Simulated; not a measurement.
# Bands, cutoff and cost in G0W0 for GaSe (layers cut from the bulk crystal)

How do accuracy and time trade against each other in G0W0 on GaSe (layers cut from the bulk crystal)?

Main program and level: unnamed code; G0W0 on PBEsol, plane waves, PAW; PAW set soft_1.

**1. The structure**

The cell holds 8 atoms: 4 Se and 4 Ga. Cell: a = 3.709 Å, b = 3.709 Å, c = 48.300 Å, α = 90.0°, β = 90.0°, γ = 120.0°. It derives from GaSe. Regions: layer 1, 4 atoms (2 Se and 2 Ga); layer 2, 4 atoms (2 Se and 2 Ga). Vacuum lies along c.

The structure was relaxed with PBEsol-D3(BJ). The runs that relaxed it are not among those shown. The Coulomb interaction is cut off across the vacuum.

**2. 306 empty bands, screening to 38 eV**

Now the one-shot GW correction: screening in the RPA, then the self-energy of the levels asked for. This step takes PAW set soft_1 files.

Input file input.yaml:

```yaml
crystal:
  lattice:
    - [3.7091203501, 0.0, 0.0]
    - [-1.8545601751, 3.2121924489, 0.0]
    - [0.0, 0.0, 48.3]
  atoms:
    - { symbol: Se, position: [0.0, 0.0, 0.3702524562] }
    - { symbol: Ga, position: [0.3333333333, 0.6666666667, 0.3946932496] }
    - { symbol: Ga, position: [0.3333333333, 0.6666666667, 0.4446893656] }
    - { symbol: Se, position: [0.0, 0.0, 0.4690840314] }
    - { symbol: Se, position: [0.3333333333, 0.6666666667, 0.5309082546] }
    - { symbol: Ga, position: [0.0, 0.0, 0.5553052514] }
    - { symbol: Ga, position: [0.0, 0.0, 0.6053024117] }
    - { symbol: Se, position: [0.3333333333, 0.6666666667, 0.6297475438] }
  periodic: [true, true, false]
kpoints:
  mp_grid: { grid: [6, 6, 1] }
hamiltonian:
  xc: pbesol
  pseudopotentials: { kind: paw, paw: { folder: soft_1 }, xc_functional: pbe }
scf:
  occupations: { method: fixed }
gw:
  n_empty_bands: 306
  ecut_chi: 38
  qp_bands: [v2, c2]
  qp_kpoints: band_edges
  screening: { model: contour_deformation }
```

Run with:

```sh
> dft run input.yaml --threads 3 --pin off --max-ram 92160MiB --backend cuda --events-out ev --progress --plain --runs-dir out --devices 1 --max-vram 13GiB
```

Numbers of over 12 decimals in the logs are rounded to 6 here.

The program printed:

```text
Warning: the atoms were moved onto the symmetric positions of the space group found under crystal.symmetry.tolerance 1.0e-5 (fractional; no operation is sought that the atoms, as they stand in a round, miss by more than twice it, and no atom is moved by as much as it), and the run uses the moved positions. Before a round's move an operation carried an atom to 2.11e-4 Å from where it should land, the largest such dist [...]
GPUs: using 1 of 1 available (devices: 1).
Engine: dft, x86_64-unknown-linux-gnu
Pseudopotentials: kind: paw
Pseudopotential: Se, paw, valence charge 16, recommended cutoff 420 eV (normal), soft_1/Se.paw
Pseudopotential: Ga, paw, valence charge 13, recommended cutoff 420 eV (normal), soft_1/Ga.paw
Functional definition: PBEsol
  exchange = pbesol_x
  correlation = pbesol_c
device memory: the entry about to start is reckoned to put 5.0 GiB on a device that reports 47.7 GiB free (of which the cap on the GPU budget leaves the run 13.0 GiB)
GPU FFT provider: cuFFT
GPU libraries: cuBLAS 13.8.2, cuFFT 12.4.0, cuSOLVER 12.3.4
Crystal: 8 atoms, lattice volume = 575.466 Å³
Basis set: ecut = 420 eV, 11309 PW (Γ)
Bands: 70, of which v1, the nominal top of the filled ones, is band 58 counted from 1 (57 counted from 0)
Symmetry: 12 space group operations
Space group: P-3m1 (ITA 164), of the structure as read, at distance tolerance 8.3e-5 Å
k-points: 7 of 36
Non-local potential: Se, projectors of the file, l = 0: 2, l = 1: 2, l = 2: 3, l = 3: 1
Non-local potential: Ga, projectors of the file, l = 0: 2, l = 1: 2, l = 2: 3, l = 3: 1
PAW form: soft (Blöchl's): semilocal exchange-correlation on the pseudo side does not see the compensation charge
PAW frozen core: Se, regenerated for the run's functional, and the local potential with it (the file was generated under x = pbe(κ = 0.804, μ = 0.219515), c = pbe(β = 0.066725))
PAW frozen core: Ga, regenerated for the run's functional, and the local potential with it (the file was generated under x = pbe(κ = 0.804, μ = 0.219515), c = pbe(β = 0.066725))
PAW one-centre angular grid: Se, 590 points (default); XC on 64 Gauss nodes
PAW one-centre angular grid: Ga, 590 points (default); XC on 64 Gauss nodes
Initial density: superposition of atomic densities (neutral atoms: chi_scale 0, normalization atom)
Initial wavefunctions: pseudopotential atomic-orbital guess
GPU buffer pool allocated for 202500 grid points (all kernels)
GPU transforms: local potential and band sums: pruned to the plane-wave sphere, on 25×25×324
Functional: x = pbesol(κ = 0.804, μ = 0.123457), c = pbesol(β = 0.046)
iter 1 solved again at ethr=1.69e-3 eV; its pass at ethr=3.10e-3 eV (dr2=1.96e0 eV) is discarded
SCF iter   1: F=—  HF=-36674.512123 eV  |F-HF|=—  |Δ(HF+E_count)|=         —  Δρ=1.96e-2  dr2=1.97e0  ethr=1.69e-3  ⟨swp⟩=1.1  Hψ=2339  notcnv=0  defer=61
preconditioner: auto → Resta (q_TF=auto, 2.089 Å⁻¹)  ε∞=1.9  [insulator: Δε(μ)=1.820 eV  Ē_g=14.386 eV  n_scr=98 (ndim 8)  ℏωp=13.5 eV  f_vac=0.667  ε∞_Penn≈1.9  vacuum switching on, ρ_ref=1.5e-2 e/Å³]
SCF iter   2: F=—  HF=-36674.100625 eV  |F-HF|=—  |Δ(HF+E_count)|=   4.11e-1  Δρ=1.11e-2  dr2=4.60e-1  ethr=1.69e-3  ⟨swp⟩=2.4  Hψ=738  notcnv=0  defer=62
SCF iter   3: F=—  HF=-36674.093412 eV  |F-HF|=—  |Δ(HF+E_count)|=   7.21e-3  Δρ=3.78e-3  dr2=2.19e-1  ethr=3.97e-4  ⟨swp⟩=4.0  Hψ=984  notcnv=0  defer=70
SCF iter   4: F=—  HF=-36674.046388 eV  |F-HF|=—  |Δ(HF+E_count)|=   4.70e-2  Δρ=1.07e-3  dr2=1.72e-2  ethr=1.89e-4  ⟨swp⟩=3.6  Hψ=761  notcnv=0  defer=70
SCF iter   5: F=—  HF=-36674.046350 eV  |F-HF|=—  |Δ(HF+E_count)|=   3.76e-5  Δρ=5.73e-4  dr2=1.83e-2  ethr=1.48e-5  ⟨swp⟩=3.9  Hψ=806  notcnv=0  defer=70
SCF iter   6: F=—  HF=-36674.044438 eV  |F-HF|=—  |Δ(HF+E_count)|=   1.91e-3  Δρ=2.26e-4  dr2=4.47e-4  ethr=1.48e-5  ⟨swp⟩=2.6  Hψ=570  notcnv=0  defer=70
SCF iter   7: F=—  HF=-36674.044554 eV  |F-HF|=—  |Δ(HF+E_count)|=   1.17e-4  Δρ=8.96e-5  dr2=3.36e-5  ethr=3.85e-7  ⟨swp⟩=2.3  Hψ=813  notcnv=0  defer=70
SCF iter   8: F=—  HF=-36674.044586 eV  |F-HF|=—  |Δ(HF+E_count)|=   3.15e-5  Δρ=3.09e-5  dr2=6.93e-6  ethr=2.89e-8  ⟨swp⟩=3.0  Hψ=970  notcnv=0  defer=65
SCF iter   9: F=—  HF=-36674.044589 eV  |F-HF|=—  |Δ(HF+E_count)|=   2.99e-6  Δρ=1.09e-5  dr2=2.51e-6  ethr=5.97e-9  ⟨swp⟩=3.1  Hψ=979  notcnv=0  defer=65
SCF iter  10: F=—  HF=-36674.044588 eV  |F-HF|=—  |Δ(HF+E_count)|=   2.28e-7  Δρ=4.52e-6  dr2=1.44e-7  ethr=2.17e-9  ⟨swp⟩=2.4  Hψ=878  notcnv=0  defer=65
SCF iter  11: F=-36674.044588 eV  HF=-36674.044588 eV  |F-HF|=7.54e-9  |Δ(HF+E_count)|=   6.93e-8  Δρ=1.06e-6  dr2=9.76e-9  ethr=8.62e-11  ⟨swp⟩=18.1  Hψ=2898  notcnv=0
SCF 1 converged in 11 iterations: F = -36674.044588 eV  dr2 = 9.76e-9
  greatest PAW one-centre occupation: 1.000 electrons in one spin orbital (limit 2), on the Se atom at site 4 (counted from 0), in its partial waves of l = 2
device memory: the entry about to start is reckoned to put 6.0 GiB (of the 6.1 GiB reckoned in all, the device holds 0.1 GiB already) on a device that reports 44.3 GiB free (of which the cap on the GPU budget leaves the run 12.9 GiB)
NSCF: frozen V_eff on 7 k-points
the band table was solved once the SCF had ended and its energy, with any forces and stress, was formed, with the checks that follow a solve (2260 applications of the Hamiltonian). They found nothing against the state; the energy, forces and stress were not computed again (output.eigenvalues in the input reference)
device memory: the entry about to start is reckoned to put 5.9 GiB on a device that reports 44.4 GiB free (of which the cap on the GPU budget leaves the run 13.0 GiB)
NSCF: frozen V_eff on 7 k-points
G₀W₀ screening: q 1/7
[... further progress lines ...]
SCF converged after 11 iterations
Free energy (F): -36674.044588 eV
Harris-Foulkes:  -36674.044588 eV  (|F-HF|=7.54e-9)
Internal energy: -36674.044588 eV  (E = F + TS)
E sigma→0 (E₀):  -36674.044588 eV
Fermi energy:    -5.468964 eV
--- Per-component energies (eV) ---
  E_band       = -3302.923783
  E_kinetic    = 892.486236
  E_local      = -736934.976461  (includes V_loc(G=0)·N_el)
  E_nonlocal   = -1781.472496
  E_hartree    = 368743.541906
  E_xc         = -590.292964
  E_vxc        = -586.226334  (∫ρ·V_xc dr)
  E_paw        = -16150.420613  (= ΣΔE_a)
  E_vpaw       = -2379.853453  (= ΣTr[D̂ρ^β])
  E_aug_tail   = -0.002306  (compensation charges beyond the density's cutoff)
  E_ewald      = 349139.606385
  E_core_change = 7.485724  (= ΣΔE_core)
  E_smearing   = -0.000000  (= −TS)
  E_closure    = 0.000000  (closes the sum)
  Σ components = -36674.044588   (vs F -36674.044588, Δ=0.00e0)
--- Band table (eV; the first three rows and the last of 7) ---
  k-point 0: bands = [... 54 lower, -6.1978, -6.1294, -6.1294, -5.4690, -3.7415, -3.1286, -2.7255, -2.6374, ... 8 higher]
  k-point 1: bands = [... 54 lower, -6.6076, -6.5089, -6.0754, -5.5006, -2.5666, -2.4978, -2.4431, -2.2092, ... 8 higher]
  k-point 2: bands = [... 54 lower, -7.2510, -7.1282, -6.4725, -6.3626, -3.5835, -3.1803, -3.1539, -2.8403, ... 8 higher]
  k-point 6: bands = [... 54 lower, -7.5662, -7.5662, -7.1366, -7.1366, -3.6298, -3.2166, -2.3590, -2.3590, ... 8 higher]
  ° read free of the cell's end (the report's vacuum.weakly_bound_levels)
--- G₀W₀: contour deformation, 6 samples at zero and on the imaginary axis and 2 off it, 36 q-points, 306 empty bands' worth ---
  eigenvalues of the whole cell's RPA ε∞ on this k-mesh (on a slab, of 1 + 4πα/V) = 1.2740, 3.6218, 3.6218; static W/v taken at q = 0 is 0.416364
  gw.qp_kpoints: band_edges: 5 of 7 stored k-points solved, in 1 pass; an edge of the gap read off the rows below is read off those points alone
    valence top: of the k-points left out ik 4 came nearest to being solved in a further pass, in band 58 (counted from 1, as in the quasiparticle table): it holds the edge there only if its correction is more favourable than any solved in that band by at least 0.535 eV; those differ by 0.165 eV
    conduction bottom: of the k-points left out ik 5 came nearest to being solved in a further pass, in band 59 (counted from 1, as in the quasiparticle table): it holds the edge there only if its correction is more favourable than any solved in that band by at least 0.624 eV; those differ by 0.592 eV
    ik  band        ε_KS         Σx   Σc(E_QP)       V_xc       Z   E_QP_lin       E_QP  E_QP is
     0    57     -6.1294   -18.5339     2.0132   -16.3645  0.7672    -6.2861    -6.2857  root
     0    58     -5.4690   -16.0399     1.4244   -14.4884  0.7716    -5.5962    -5.5959  root
     0    59     -3.7415   -10.6079    -3.0570   -14.6676  0.7890    -2.7230    -2.7388  root
     0    60     -3.1286   -10.7391    -3.1209   -14.9047  0.7818    -2.0577    -2.0840  root
     1    57     -6.0754   -16.0870     1.7694   -14.0395  0.7636    -6.3550    -6.3536  root
     1    58     -5.5006   -16.6643     1.6315   -14.8721  0.7698    -5.6617    -5.6613  root
     1    59     -2.5666   -10.4247    -3.3421   -14.8340  0.7769    -1.4763    -1.4995  root
     1    60     -2.4978    -8.6469    -3.4786   -13.0319  0.7805    -1.5750    -1.5914  root
     2    57     -6.4725   -16.0827     1.7955   -14.0421  0.7608    -6.7186    -6.7175  root
     2    58     -6.3626   -16.2833     1.8097   -14.2320  0.7617    -6.6053    -6.6043  root
     2    59     -3.5835    -7.7782    -3.2300   -11.6409  0.7877    -2.9445    -2.9508  root
     2    60     -3.1803    -8.1989    -3.2601   -12.1632  0.7817    -2.4669    -2.4762  root
     3    57     -7.3438   -16.5051     2.2482   -13.9449  0.7425    -7.6585    -7.6557  root
     3    58     -7.0461   -15.7043     1.8854   -13.5267  0.7557    -7.3395    -7.3383  root
     3    59     -3.7942    -9.3757    -3.0803   -13.3465  0.7866    -2.8913    -2.9037  root
     3    60     -3.6943    -8.2980    -3.1411   -12.0248  0.7859    -3.1034    -3.1087  root
     6    57     -7.1366   -16.7398     2.2114   -14.2548  0.7510    -7.4118    -7.4103  root
     6    58     -7.1366   -16.7398     2.2114   -14.2548  0.7510    -7.4118    -7.4103  root
     6    59     -3.6298    -6.9887    -3.1691   -10.6326  0.7861    -3.1515    -3.1550  root
     6    60     -3.2166    -7.4379    -3.2459   -11.2077  0.7802    -2.6879    -2.6929  root
```

It took 34 s on 1 × NVIDIA H100 80GB HBM3 (shared by 6 runs) with 3 threads of AMD EPYC 7R13 (Zen 3), shared host; peak memory 1.8 GiB; 48 s of CPU time.

The column dr2 measures how far the density is from self-consistency, as an energy; F and HF (Harris–Foulkes) agree once it is small.

Numbers from this step:

- bands summed: 364
- plane waves in the screening matrix: 283
- q-points in the mesh: 36
- G0W0 gap on the mesh: 2.441 eV
- k of the valence top: 0, 0, 0
- k of the conduction bottom: 0.3333, 0.3333, 0
- starting gap on the mesh: 1.675 eV
- Z at the valence top: 0.7716
- Z at the conduction bottom: 0.7861
- least direct G0W0 gap on the computed points: 2.857 eV

The gap on the mesh goes from 1.67 eV to 2.44 eV, a correction of +0.77 eV, though a band edge has moved to another state.

**3. 765 empty bands, screening to 70 eV**

Bands and screening cutoff are moved together, since each hides the error of the other.

Changes to input.yaml since step 2:

```diff
@@ -22,5 +22,6 @@
   occupations: { method: fixed }
+  convergence: { dr2_threshold: 1.0e-10 }
 gw:
-  n_empty_bands: 306
-  ecut_chi: 38
+  n_empty_bands: 765
+  ecut_chi: 70.0
   qp_bands: [v2, c2]
```

The program printed:

```text
[...]
GPUs: using 1 of 1 available (devices: 1).
[...]
GPU FFT provider: cuFFT
GPU libraries: cuBLAS 13.8.2, cuFFT 12.4.0, cuSOLVER 12.3.4
Crystal: 8 atoms, lattice volume = 575.466 Å³
Basis set: ecut = 420 eV, 11309 PW (Γ)
Bands: 70, of which v1, the nominal top of the filled ones, is band 58 counted from 1 (57 counted from 0)
[... 1 set-up line as in the run before ...]
[...]
k-points: 7 of 36
[...]
GPU buffer pool allocated for 202500 grid points (all kernels)
[...]
SCF iter  15: F=-36674.044588 eV  HF=-36674.044588 eV  |F-HF|=5.82e-11  |Δ(HF+E_count)|=  7.28e-11  Δρ=3.88e-8  dr2=3.77e-11  ethr=1.00e-12  ⟨swp⟩=1.9  Hψ=1122  notcnv=0
SCF 1 converged in 15 iterations: F = -36674.044588 eV  dr2 = 3.77e-11
[...]
NSCF: frozen V_eff on 7 k-points
[...]
WARN: eigensolver did not converge (k=2): 2 band(s) unlocked after 6 eigensolves, warm-restarted (20 sweeps on the last) at ethr=1.32e-11 eV (storage-precision floor; scheduled 1.00e-12 eV) (lowest unlocked band 826, counted from 0; max residual 9.96e-5 eV among the unlocked bands, 9.96e-5 eV over every band; other slots of this pass that fall short are told together in one closing line; warning suppressed until the next SCF loop or pass starts)
G₀W₀ screening: q 1/7
[... further progress lines ...]
SCF converged after 15 iterations
Free energy (F): -36674.044588 eV
[...]
Internal energy: -36674.044588 eV  (E = F + TS)
E sigma→0 (E₀):  -36674.044588 eV
Fermi energy:    -5.469010 eV
[...]
band pass: the eigensolver left bands unlocked in 1 slot; of largest residual, k=2: 1 band unlocked, the lowest band 827 (counted from 1), max residual 9.89e-5 eV over all its bands; `*` marks the rows of those k-points, and any row can be off: every row's sums read bands of every k-point
  bands read: the sum over 823 bands ends inside a degenerate multiplet in 1 slot, whose members it reads at an even weight; the widest, k=0: bands 823 to 824 (counted from 1) at 1/2 each
[...]
0    57     -6.1295   -18.5339     1.6993   -16.3645  0.7620    -6.6032    -6.5995  root
     0    58     -5.4690   -16.0399     1.1319   -14.4884  0.7667    -5.8911    -5.8885  root
     0    59     -3.7415   -10.6079    -3.3133   -14.6677  0.7853    -2.9872    -2.9951  root
     0    60     -3.1286   -10.7391    -3.3921   -14.9047  0.7777    -2.3441    -2.3552  root
     1    57     -6.0755   -16.0870     1.4889   -14.0395  0.7596    -6.6401    -6.6341  root
     1    58     -5.5007   -16.6643     1.3195   -14.8721  0.7649    -5.9768    -5.9733  root
     1    59     -2.5667   -10.4247    -3.6294   -14.8339  0.7735    -1.7758    -1.7869  root
     1    60     -2.4979    -8.6468    -3.7265   -13.0319  0.7781    -1.8313    -1.8393  root
     2    57     -6.4725   -16.0827     1.5100   -14.0421  0.7571    -7.0087    -7.0031  root *
     2    58     -6.3627   -16.2833     1.5160   -14.2320  0.7578    -6.9035    -6.8980  root *
     2    59     -3.5836    -7.7782    -3.4009   -11.6409  0.7866    -3.1186    -3.1218  root *
     2    60     -3.1804    -8.1989    -3.4505   -12.1632  0.7801    -2.6621    -2.6667  root *
[...]
6    57     -7.1367   -16.7398     1.9265   -14.2548  0.7472    -7.7024    -7.6952  root
     6    58     -7.1367   -16.7398     1.9265   -14.2548  0.7472    -7.7024    -7.6952  root
     6    59     -3.6299    -6.9888    -3.3000   -10.6326  0.7857    -3.2843    -3.2861  root
     6    60     -3.2167    -7.4380    -3.3861   -11.2076  0.7796    -2.8306    -2.8331  root
```

Elapsed: 70 s, on 1 × NVIDIA H100 80GB HBM3 (shared by 6 runs) with 3 threads; peak memory 3.1 GiB.

Numbers from this step:

* bands summed: 823
* plane waves in the screening matrix: 827
* q-points in the mesh: 36
* G0W0 gap on the mesh: 2.602 eV
* k of the valence top: 0, 0, 0
* k of the conduction bottom: 0.3333, 0.3333, 0
* starting gap on the mesh: 1.675 eV
* Z at the valence top: 0.7667
* Z at the conduction bottom: 0.7857
* least direct G0W0 gap on the computed points: 2.893 eV

Against the run with 6×6×1 mesh, 306 empty bands, screening to 38 eV, PAW set soft_1 files, the gap moves by +0.16 eV.

**4. The runs together**

Times are wall times on 1 × NVIDIA H100 80GB HBM3 (shared by 6 runs) with 3 threads of AMD EPYC 7R13 (Zen 3), shared host, good to a factor of about two.

```csv
mesh,files,frequency,bands summed,cutoff (eV),start (eV),G0W0 (eV),time,host memory (GiB)
6×6×1,PAW set soft_1,contour deformation,364,38,1.675,2.441,34 s,1.8
6×6×1,PAW set soft_1,contour deformation,823,70,1.675,2.602,70 s,3.1
```

How the two edges are built up, in eV (the quasiparticle level is the starting level plus Σx plus Σc less Vxc):

```csv
run,edge,start,Σx,Σc,Vxc,Z,QP
364 bands,valence top,-5.47,-16.04,1.42,-14.49,0.77,-5.60
364 bands,conduction bottom,-3.63,-6.99,-3.17,-10.63,0.79,-3.15
823 bands,valence top,-5.47,-16.04,1.13,-14.49,0.77,-5.89
823 bands,conduction bottom,-3.63,-6.99,-3.30,-10.63,0.79,-3.29
```

 Where G0W0 reorders the edges (364 bands and 823 bands), the two states listed lie further apart at the start than the starting gap.

**5. Results**

* 364 bands, 38 eV: 2.441 eV
* 823 bands, 70 eV: 2.602 eV
* estimated limit in bands and cutoff: 2.73 eV
* mesh and start: 6×6×1, PBEsol

In words: A line in one over the bands through the two rungs gives 2.73 eV, +0.13 eV from the top rung; with two points alone it is an unchecked estimate. The rungs stand 0.29 eV (364 bands) and 0.13 eV (823 bands) from it. From 364 to 823 bands the gap moves by +0.16 eV while the time grows 2.1-fold. Σc changes by −0.29 eV at the valence top and −0.13 eV at the conduction bottom, so the valence edge carries most of the change. The 6×6×1 mesh misses a band edge: over a band path and its finer mesh (run apart) the PBEsol gap is 1.61 eV, so the G0W0 gap over the zone may lie about 0.06 eV below its value on the mesh. The mesh in the plane is coarse for a sheet; gap and any exciton binding can still move on denser ones. The many-body steps are scalar-relativistic: spin-orbit coupling is not in them.

[Paths, hosts, dates, memory and timing lines, banners, echoed tables and standing remarks are left out of the program output.]

[Logs are printed without paths, hosts, clocks, repeated set-up lines and the standing remarks that a program may print on its own settings, such as how far it seeks lower states.]

[Runs of the session that timed out or met a known fault of the program may be left out.]

[Cells called generated may have been cut or substituted from an entry of the Crystallography Open Database or the Materials Project.]

[Hosts, paths, dates, database ids (printed as entryN), source tags and the programs' standing remarks are cut or masked in the printed files.]
